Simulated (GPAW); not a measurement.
# A resonance of the Rh L₃ edge of Rh (Rhodium, Fm-3m) against bond length

The cell was scaled uniformly, with the atoms at fixed fractional places, and the Rh L₃ spectrum of atom 1 (12 Rh at 2.68 Å (cuboctahedral, site symmetry m-3m) at V × 1) was computed each time (GPAW, PBE, excited-electron core hole (neutral cell), 13-atom cell with 6.0 Å between holes, 7×7×7 k points, dipole transitions, Gaussian full width 2.13 eV up to 4 eV, rising linearly to 3.5 eV at 25 eV). One of the maxima over 12 eV that can be followed through the series is drawn at random; its energy counts from each run's own zero, the lowest empty level, and is refined by a parabola through three grid points.

| volume | nearest distance R (Å) | maximum (eV) |
| --- | --- | --- |
| V × 0.94 | 2.629 | 23.25 |
| V × 0.97 | 2.657 | 22.84 |
| V × 1 | 2.684 | 22.46 |
| V × 1.03 | 2.711 | ? |
| V × 1.06 | 2.737 | 21.72 |

The database entry behind the starting cell differs from later determinations by our own check (an axis about 0.2 % short against later determinations), so it need not match the best structure at ambient conditions.

Question: A scattering resonance should follow E = a + b/R². Fit this to the given rows and predict the maximum at V × 1.03.

With x = 1/R²: 0.14468, 0.14165, 0.13881 and 0.13349 Å⁻², mean 0.13966; the mean of E is 22.568 eV. Σ(x − x̄)(E − Ē) = 0.009289 and Σ(x − x̄)² = 6.795e-05, so b = 136.7 eV Å² and a = 22.568 − 136.7 × 0.13966 = 3.48 eV. The line passes the given rows within 0.01 eV. At R = 2.711 Å, x = 0.13606 and E = 22.08 eV. The run gives 22.08 eV: the interpolation misses by -0.00 eV, against a total move of 1.53 eV over the series. The offset a shouldn't be read as the rule's energy origin: the zero itself moves with volume. Over so small a range of R any smooth trend fits this form. Only the L₃ part is meant: spin–orbit coupling of the core level isn't computed and the L₂ copy isn't added. The script folds with a Gaussian, whereas the core hole's own line is a Lorentzian, so the onset is too steep and the first peak too high.

Wall times in the study that this comes from, which may hold more runs than are used here (GPAW, PBE, Rh, cutoff 430 eV), all on 4 MPI ranks of AMD EPYC 9R45 (Zen 5), shared host:

| run | atoms | k-mesh | spectrum's k-mesh | empty bands | core hole | wall time |
| --- | --- | --- | --- | --- | --- | --- |
| SCF | 1 | 11×11×11 | – | – | – | 3.9 s |
| core-level spectrum | 13 | 5×5×5 | 7×7×7 | 174 | XCH | 4 min |
| core-level spectrum | 13 | 5×5×5 | 7×7×7 | 167 | XCH | 3.9 min |
| core-level spectrum | 13 | 5×5×5 | 7×7×7 | 170 | XCH | 3.9 min |
| core-level spectrum | 13 | 5×5×5 | 7×7×7 | 177 | XCH | 4 min |
| core-level spectrum | 13 | 5×5×5 | 7×7×7 | 180 | XCH | 4.1 min |

[Hosts, paths, dates, database ids (printed as entryN), source tags and the programs' standing remarks are cut or masked in the printed files.]

[Lists of maxima count a maximum above −3 eV only where it reaches 4 % of the highest in the window and stands out from its surroundings by 2 % of it (1.5 % where it reaches 55 %); shoulders and weaker maxima are passed over, and of the rest the first, up to two pre-edge ones and the few strongest are named.]
